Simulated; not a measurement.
## Si3N4 (P6_3/m): V_N, q = +1

Aim: the structure, spin and electronic states of V_N in Si3N4 (P6_3/m) with charge +1. The model is a cell of 42 host atoms with 1 N taken out.

Program: an electronic-structure code. Level of theory: plane-wave PAW DFT, PBEsol and HSE06; relaxation and single points of a defect supercell at fixed charge in a uniform background. Results are calculated unless marked as measured.

Report form: the programs' logs are mostly left out.

## 1. Starting point

The cell holds 41 atoms: 18 Si and 23 N. Its edges and angles: a = 7.624 Å, b = 7.624 Å, c = 8.731 Å, α = 90.0°, β = 90.0°, γ = 120.0°. It derives from Si3N4 (space group P6_3/m). Nearest the centre at fractional (0.670, 0.700, 0.417): Si5 at 1.74 Å, Si19 at 1.74 Å, Si17 at 1.74 Å, N22 at 2.78 Å, N27 at 2.82 Å, N14 at 2.82 Å, N9 at 2.82 Å, N23 at 2.82 Å. The cell carries charge +1.

Coordinates:

```xyz
41
Lattice="7.6245 0.0000 0.0000 -3.8122 6.6030 0.0000 0.0000 0.0000 8.7308" Properties=species:S:1:pos:R:3 pbc="T T T"
Si   -1.3768    5.4544    2.1827
Si    2.2124    1.5348    0.7276
Si    4.0352    3.9196    0.7276
Si   -0.2230    2.6834    2.1827
Si    1.5999    5.0681    2.1827
Si    5.1891    1.1485    0.7276
N     0.0000    4.4020    2.1827
N     3.8122    2.2010    0.7276
N     4.8445    4.4239    2.1827
N    -1.4090    6.4074    0.7276
N     2.4413    4.6195    0.7276
N     1.3710    1.9835    2.1827
N    -1.0323    2.1790    0.7276
N     5.2212    0.1956    2.1827
Si   -1.3768    5.4544    5.0929
Si    2.2124    1.5348    3.6378
Si    4.0352    3.9196    3.6378
Si   -0.2230    2.6834    5.0929
Si    1.5999    5.0681    5.0929
Si    5.1891    1.1485    3.6378
N     0.0000    4.4020    5.0929
N     3.8122    2.2010    3.6378
N     4.8445    4.4239    5.0929
N    -1.4090    6.4074    3.6378
N     1.3710    1.9835    5.0929
N    -1.0323    2.1790    3.6378
N     5.2212    0.1956    5.0929
Si   -1.3768    5.4544    8.0032
Si    2.2124    1.5348    6.5481
Si    4.0352    3.9196    6.5481
Si   -0.2230    2.6834    8.0032
Si    1.5999    5.0681    8.0032
Si    5.1891    1.1485    6.5481
N     0.0000    4.4020    8.0032
N     3.8122    2.2010    6.5481
N     4.8445    4.4239    8.0032
N    -1.4090    6.4074    6.5481
N     2.4413    4.6195    6.5481
N     1.3710    1.9835    8.0032
N    -1.0323    2.1790    6.5481
N     5.2212    0.1956    8.0032
```

Known beforehand: the electronic dielectric constant, (4.29, 4.29, 4.37), and the static one, (8.29, 8.29, 8.25), from a response run on this crystal (DFPT, PBEsol) at that run's own cell.

The cell's shortest repeat is 7.6 Å.

## 2. Geometry, PBEsol

Each atom starts 0.04 Å or so off its site in a random direction: a symmetric start keeps its symmetry, and would miss off-centre moves and Jahn–Teller distortions. Forces are taken at one point at (¼, ¼, ¼). The cell holds 1 electron fewer than the neutral one, with a uniform background that keeps it neutral on the whole.

Input file qp1.relax/input.yaml:

```yaml
crystal:
  lattice:
    - [7.62445725, 0.0, 0.0]
    - [-3.81222863, 6.60297367, 0.0]
    - [0.0, 0.0, 2.91025578]
  atoms:
    - { symbol: Si, position: [0.232445, 0.826056, 0.75] }
    - { symbol: Si, position: [0.40639, 0.232445, 0.25] }
    - { symbol: Si, position: [0.826056, 0.59361, 0.25] }
    - { symbol: Si, position: [0.173944, 0.40639, 0.75] }
    - { symbol: Si, position: [0.59361, 0.767555, 0.75] }
    - { symbol: Si, position: [0.767555, 0.173944, 0.25] }
    - { symbol: "N", position: [0.333333, 0.666667, 0.75] }
    - { symbol: "N", position: [0.666667, 0.333333, 0.25] }
    - { symbol: "N", position: [0.970384, 0.669991, 0.75] }
    - { symbol: "N", position: [0.300393, 0.970384, 0.25] }
    - { symbol: "N", position: [0.669991, 0.699607, 0.25] }
    - { symbol: "N", position: [0.330009, 0.300393, 0.75] }
    - { symbol: "N", position: [0.029616, 0.330009, 0.25] }
    - { symbol: "N", position: [0.699607, 0.029616, 0.75] }
  supercell: [1, 1, 3]
  defects: [{ vacancy: 24 }]
total_charge: 1
basis:
  ecutwfc: 420
  xc_grid: 2
hamiltonian:
  xc: pbesol
  pseudopotentials: { kind: paw, paw: { folder: soft_1 }, xc_functional: pbe }
kpoints:
  mp_grid: { grid: [1, 1, 1], shift: [0.25, 0.25, 0.25] }
scf:
  occupations: { method: fixed }
  max_iter: 100
output:
  forces: true
  charged_corrections:
    epsilon: [4.29, 4.29, 4.37]
    static_epsilon: [8.29, 8.29, 8.25]
    defect_position: [0.669991, 0.699607, 0.416667]
relax:
  f_tol: 0.02
  max_steps: 60
  random_displacement: { amplitude: 0.04, seed: 774 }
checkpoint:
  write: "../qp1.relax.run"
  compress: false
  write_wavefunctions: true
  write_every: 100000
```

Command:

```sh
$ dft run input.yaml --threads 8 --pin off --max-ram 18841MiB --backend cpu --events-out ev --progress --plain --runs-dir out
```

The job ended after 9.6 s (8 threads of Arm Neoverse V1, shared host; peak memory 0.67 GiB; 62 s of CPU time).

Step by step:

```csv
step,energy less that of the first step (eV),largest force component (eV/Å)
1,0.0000,2.1996
2,-0.6311,1.3207
3,-0.9514,0.2789
4,-0.9660,0.0869
5,-0.9668,0.1049
6,-0.9680,0.0229
7,-0.9682,0.0083
```

The atoms that moved most (Å, from the sites as typed, ahead of the random displacement, the mean shift of all atoms taken out):

```csv
atom,dx,dy,dz,length
Si17,0.084,-0.043,0.001,0.095
N27,0.032,-0.023,-0.020,0.044
N14,0.032,-0.023,0.019,0.044
N23,-0.022,0.030,-0.006,0.038
N9,-0.023,0.028,0.008,0.037
N12,0.003,0.035,0.004,0.036
N25,0.003,0.035,-0.004,0.036
N26,-0.026,0.024,0.000,0.035
```

The largest force component ends at 0.0083 eV/Å, within the tolerance of 0.02 eV/Å. The energy fell by 0.97 eV, counted from the randomly displaced start.

Neighbours of the ideal centre at the end:

```csv
atom,distance (Å)
Si19,1.723
Si5,1.728
Si17,1.837
N22,2.770
N27,2.772
N14,2.776
N23,2.791
N9,2.792
N21,2.843
N7,2.848
```

## 3. Single point

The energy is taken again at the zone centre alone, on the same structure.

The sampling is now the zone centre alone.

Input file qp1.gamma/input.yaml:

```yaml
crystal:
  checkpoint: "../qp1.relax.run"
  host: checkpoint
total_charge: 1
basis:
  ecutwfc: 420
  xc_grid: 2
hamiltonian:
  xc: pbesol
  pseudopotentials: { kind: paw, paw: { folder: soft_1 }, xc_functional: pbe }
kpoints:
  mp_grid: { grid: [1, 1, 1] }
scf:
  occupations: { method: fixed }
  max_iter: 100
output:
  forces: true
  charged_corrections:
    epsilon: [4.29, 4.29, 4.37]
    static_epsilon: [8.29, 8.29, 8.25]
    defect_position: [0.669991, 0.699607, 0.416667]
  eigenvalues: true
checkpoint:
  read: "../qp1.relax.run"
  write: "../qp1.gamma.run"
  compress: false
  write_wavefunctions: false
  write_every: 100000
```

Run time: 1.7 s. Hardware: 8 threads; peak memory 0.51 GiB; 9.6 s of CPU time.

Under PBEsol at the zone centre alone the largest force component on this structure is 0.41 eV/Å, so it isn't at rest in these settings. Filled and empty levels lie 2.88 eV apart.

## 4. Single point

This run also reports how far each state near the gap is spread.

The sampling is now one point at (¼, ¼, ¼).

qp1.quarter/input.yaml, as its differences from qp1.gamma/input.yaml of step 3:

```diff
@@ -11,3 +11,3 @@
 kpoints:
-  mp_grid: { grid: [1, 1, 1] }
+  mp_grid: { grid: [1, 1, 1], shift: [0.25, 0.25, 0.25] }
 scf:
@@ -22,5 +22,7 @@
   eigenvalues: true
+  eigenstates: { localisation: true }
+  populations: true
 checkpoint:
   read: "../qp1.relax.run"
-  write: "../qp1.gamma.run"
+  write: "../qp1.quarter.run"
   compress: false
```

The job ended after 1.7 s (8 threads; peak memory 0.62 GiB; 9.7 s of CPU time).

States next to the filling edge at the first k-point, on the run's own zero (eigenstates.tsv). The participation number counts the atoms that a state is spread over, of 41; bands count from 0.

```csv
spin,band,energy (eV),occupation,participation,largest share on,share
both,87,6.788,2.00,19.8,N14,0.10
both,88,6.976,2.00,16.8,N41,0.14
both,89,7.191,2.00,18.1,N38,0.14
both,90,7.277,2.00,18.0,N8,0.15
both,91,7.367,2.00,8.5,N34,0.22
both,92,7.516,2.00,13.2,N35,0.17
both,93,10.371,0.00,6.7,Si19,0.27
both,94,10.480,0.00,6.8,Si17,0.32
both,95,12.217,0.00,20.1,Si17,0.12
both,96,12.805,0.00,36.9,Si20,0.05
both,97,12.959,0.00,32.8,Si20,0.06
```

Under PBEsol at one point at (¼, ¼, ¼), the highest filled state is spread over 13 of 41 atoms, and the lowest empty one, 2.86 eV above it, is spread over 7 of 41 atoms.

Valence electrons by atom (Löwdin), nearest atoms first, with the excess over far atoms of the same element, which can also hold differences between inequivalent host sites (the log counts sites from 0):

```csv
atom,distance from the centre (Å),electrons,excess
Si19,1.72,2.909,0.277
Si5,1.73,2.908,0.276
Si17,1.84,2.803,0.171
N22,2.77,5.881,-0.010
N27,2.77,5.867,-0.024
N14,2.78,5.868,-0.024
N23,2.79,5.862,-0.029
N9,2.79,5.861,-0.030
```

## 5. Single point

Defect states can disperse in a cell of this size, so the energy is taken again at a 2×2×2 shifted mesh, on the relaxed structure.

The sampling is now a 2×2×2 shifted mesh.

qp1.mesh/input.yaml, as its differences from qp1.quarter/input.yaml of step 4:

```diff
@@ -11,3 +11,3 @@
 kpoints:
-  mp_grid: { grid: [1, 1, 1], shift: [0.25, 0.25, 0.25] }
+  mp_grid: { grid: [2, 2, 2], shift: [0.5, 0.5, 0.5] }
 scf:
@@ -22,7 +22,5 @@
   eigenvalues: true
-  eigenstates: { localisation: true }
-  populations: true
 checkpoint:
   read: "../qp1.relax.run"
-  write: "../qp1.quarter.run"
+  write: "../qp1.mesh.run"
   compress: false
```

Elapsed: 7.2 s, on 8 threads; peak memory 1.3 GiB; 54 s of CPU time.

Under PBEsol at a 2×2×2 shifted mesh the largest force component on this structure is 0.14 eV/Å, so it isn't at rest in these settings. Filled and empty levels lie 2.70 eV apart.

## 6. Single point, HSE06

Exact exchange opens the gap and lessens the self-interaction that spreads bound carriers; this run is a single point, since a relaxation would cost many times more. This run also reports how far each state near the gap is spread.

The sampling is now the zone centre alone.

Input file qp1.hyb/input.yaml:

```yaml
crystal:
  checkpoint: "../qp1.relax.run"
  host: checkpoint
total_charge: 1
basis:
  ecutwfc: 420
  xc_grid: 2
hamiltonian:
  xc: hse06
  pseudopotentials: { kind: paw, paw: { folder: soft_1 } }
kpoints:
  mp_grid: { grid: [1, 1, 1] }
scf:
  occupations: { method: fixed }
  max_iter: 100
output:
  forces: true
  charged_corrections:
    epsilon: [4.29, 4.29, 4.37]
    static_epsilon: [8.29, 8.29, 8.25]
    defect_position: [0.669991, 0.699607, 0.416667]
  eigenvalues: true
  eigenstates: { localisation: true }
  populations: true
checkpoint:
  read: "../qp1.relax.run"
  write: "../qp1.hyb.run"
  compress: false
  write_wavefunctions: false
  write_every: 100000
```

Run time: 11 s. Hardware: 8 threads; peak memory 0.87 GiB.

Under HSE06 at the zone centre alone the largest force component on this structure is 0.44 eV/Å, so it isn't at rest in these settings.

Under HSE06 at the zone centre alone, the highest filled state is spread over 9 of 41 atoms, and the lowest empty one, 4.22 eV above it, is spread over 6 of 41 atoms.

## 7. Single point

Exact exchange opens the gap and lessens the self-interaction that spreads bound carriers; this run is a single point, since a relaxation would cost many times more.

The sampling is now one point at (¼, ¼, ¼).

qp1.hybq/input.yaml, as its differences from qp1.hyb/input.yaml of step 6:

```diff
@@ -11,3 +11,3 @@
 kpoints:
-  mp_grid: { grid: [1, 1, 1] }
+  mp_grid: { grid: [1, 1, 1], shift: [0.25, 0.25, 0.25] }
 scf:
@@ -22,7 +22,5 @@
   eigenvalues: true
-  eigenstates: { localisation: true }
-  populations: true
 checkpoint:
   read: "../qp1.relax.run"
-  write: "../qp1.hyb.run"
+  write: "../qp1.hybq.run"
   compress: false
```

It took 23 s on 8 threads; peak memory 0.98 GiB; 2.7 min of CPU time.

Under HSE06 at one point at (¼, ¼, ¼) the largest force component on this structure is 0.28 eV/Å, so it isn't at rest in these settings. Filled and empty levels lie 4.11 eV apart, against 2.86 eV under PBEsol at the same k-points.

From the caveats of place-levels on the HSE06 run of this state at one point at (¼, ¼, ¼), each cut to its opening words:

- charge +1: how wide its charge is, is not read beside other atoms or cores, and a band state would take no correction
- charge +1: its displacements don't fall off away from the defect: farther atoms stand 0.015 Å off the host's places

## 8. Summary of results

| Quantity | Value |
| --- | --- |
| charge | +1 |
| total moment | none, the run has no spin polarisation |
| energy gained in the first finished relaxation of this state as set up | 0.97 eV, from the randomly displaced start |
| largest displacement from the ideal sites (PBEsol) | 0.09 Å |
| atoms nearest to the centre (PBEsol) | Si 1.72, Si 1.73, Si 1.84, N 2.77, N 2.77, N 2.78, N 2.79, N 2.79 Å |
| correction by place-levels, image charge and alignment (HSE06) | 0.09 eV |
| highest filled state at the first k-point (PBEsol, one point at (¼, ¼, ¼)) | spread over 13 of 41 atoms |
| lowest empty state at the first k-point (PBEsol, one point at (¼, ¼, ¼)) | 2.86 eV above it, spread over 7 of 41 atoms |
| highest filled state at the first k-point (HSE06, zone centre alone) | spread over 9 of 41 atoms |
| lowest empty state at the first k-point (HSE06, zone centre alone) | 4.22 eV above it, spread over 6 of 41 atoms |

At charge +1 the cell relaxes by 0.97 eV from its start (a figure that depends in part on that start) in its first finished relaxation; after the last one (PBEsol) atoms stand up to 0.09 Å from the ideal sites; at the first k-point (PBEsol, one point at (¼, ¼, ¼)) the highest filled state is spread over 13 of 41 atoms and the lowest empty one lies 2.86 eV above it. place-levels (HSE06) holds charge +1 at 0 μB, and puts (+1/0) at 2.40 eV above the valence top, with a gap of 5.75 eV. The energy fell by 0.968 eV from the randomly displaced start; against the sites as typed, Si17 ends farthest off, by 0.09 Å, once the mean shift is taken out. Under PBEsol at the zone centre alone the largest force component on this structure is 0.41 eV/Å, so it isn't at rest in these settings. Under PBEsol at a 2×2×2 shifted mesh the largest force component on this structure is 0.14 eV/Å, so it isn't at rest in these settings. Under HSE06 at the zone centre alone the largest force component on this structure is 0.44 eV/Å, so it isn't at rest in these settings. Limits (PBEsol results): one k-point off the zone centre stands for the whole zone; the images are only 7.6 Å apart; PBEsol makes the gap too small and tends to spread out bound carriers.

[Logs are printed without paths, hosts, clocks, repeated set-up lines and the standing remarks that a program may print on its own settings, such as how far it seeks lower states.]

[Hosts, paths, dates, database ids (printed as entryN), source tags and the programs' standing remarks are cut or masked in the printed files.]

[A defect's name tells the site on which it was built; relaxed atoms can leave that site.]

[For some hosts the program warned that the k-mesh of the response run may be too coarse for force constants and the static dielectric constant; such warnings are not shown here.]
